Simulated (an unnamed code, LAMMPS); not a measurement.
## Amorphous 59Ga2O3-41P2O5 (mol %) (128 atoms): a reference run and its variants

Density of this cell: 4.10 g/cm³. The cell holds 128 atoms: 26 Ga, 18 P and 84 O. Its edges and angles: a = 11.458 Å, b = 11.458 Å, c = 11.458 Å, α = 90.0°, β = 90.0°, γ = 90.0°. 128 atoms (26 Fe, 18 P, 84 O) placed at random at 3.33 g/cm³, melted at 5000 K for 10 ps at fixed volume with the Morse and Coulomb pair potential with partial charges (Pedone, Malavasi, Menziani, Cormack and Segre, J. Phys. Chem. B 110, 11780 (2006)). Quenched from 5000 K to 300 K at 100 K/ps and fixed volume, held 10 ps at zero pressure, then minimised at fixed cell. Then Fe was replaced by Ga and the cell scaled by 1.005 (the potential has no terms for the new elements, so the cell is a start for a DFT relaxation).

Geometry: as in the input.

Reference run: Kohn-Sham DFT, PBE, PAW (set soft_2), plane waves (unnamed code), cutoff 420 eV, Γ point, fixed occupations.

```
r.m.s. force component                           : 1.042 eV/Å
pressure                                         : -0.1287 GPa
gap (highest filled to lowest empty level) : 1.589 eV
SCF cycles                                       : 10
time                                             : 56 s on 4 threads of Arm Neoverse V1, shared host
```

**Question.** The same geometry is run again with each of these changes. How far do the results move, and how long does each run take?
- functional r2SCAN (500 eV)
- spin polarised
- cutoff 500 eV
- k-mesh 2×2×2
- support functions medium
- cutoff 600 eV
- basis.ecutwfc = "51.4 Ry"

Each row is set against the plane-wave reference (Kohn-Sham DFT, PBE, PAW (set soft_2), plane waves; r.m.s. force component 1.04 eV/Å). Energies are set beside the reference only for runs with its functional, potentials and electron count. The program adds a Pulay correction for the finite basis to its stress, so pressure follows the cutoff otherwise than in a code without one. Times are for 4 threads of Arm Neoverse V1, shared host. The reference's time includes grids, which some other runs skip.

| run | Δ force, r.m.s. (meV/Å) | share of r.m.s. force (%) | Δ energy (meV/atom) | Δ pressure (GPa) | Δ gap (eV) | cycles | time | host memory (GiB) |
| --- | --- | --- | --- | --- | --- | --- | --- | --- |
| reference | - | - | - | - | - | 10 | 56 s | 2.5 |
| functional r2SCAN (500 eV) | 177 | 16.9 | - | -7.15 | 0.574 | 11 | 1.9 min | 5.0 |
| spin polarised § | 0.014 | 0.0014 | 0 | 0 | 0 | 14 | 64 s | 2.8 |
| cutoff 500 eV | 1.38 | 0.132 | -4.03 | 0.0121 | 0.0016 | 10 | 68 s | 3.1 |
| k-mesh 2×2×2 | 6.12 | 0.587 | -1.41 | 0.0496 | -0.0084 | 10 | 8.8 min | 6.7 |
| support functions medium | 1.24 | 0.119 | -5.84 | 0.0019 | 0.0014 | 16 | 5.9 min | 4.8 |
| cutoff 600 eV | 1.36 | 0.130 | -4.61 | 0.0065 | 0.0017 | 10 | 88 s | 3.9 |
| basis.ecutwfc = "51.4 Ry" | 1.26 | 0.121 | -4.87 | 0.0032 | 0.0016 | 10 | 1.7 min | 4.7 |

§ No starting moments were typed, so this run doesn't test for magnetism.

The change to functional r2SCAN (500 eV) moves the forces by 177 meV/Å r.m.s. (17 %). Left aside here: spin polarised (0.014 meV/Å). Among numerical settings the force difference runs from 1.2 meV/Å (support functions medium) to 6.1 meV/Å (k-mesh 2×2×2). At 128 atoms the run with support functions medium takes roughly 6.3 times the time of plane waves (whose run also made extra analyses, so the like-for-like ratio is larger), in 16 SCF cycles against 10. In energy the support functions at preset levels lie below plane waves at 420 eV. Their grid holds more waves than that cutoff, so part of the difference is likely the reference's own basis error. 

[Logs are printed without paths, hosts, clocks, repeated set-up lines and the standing remarks that a program may print on its own settings, such as how far it seeks lower states.]

[Hosts, paths, dates, database ids (printed as entryN), source tags and the programs' standing remarks are cut or masked in the printed files.]
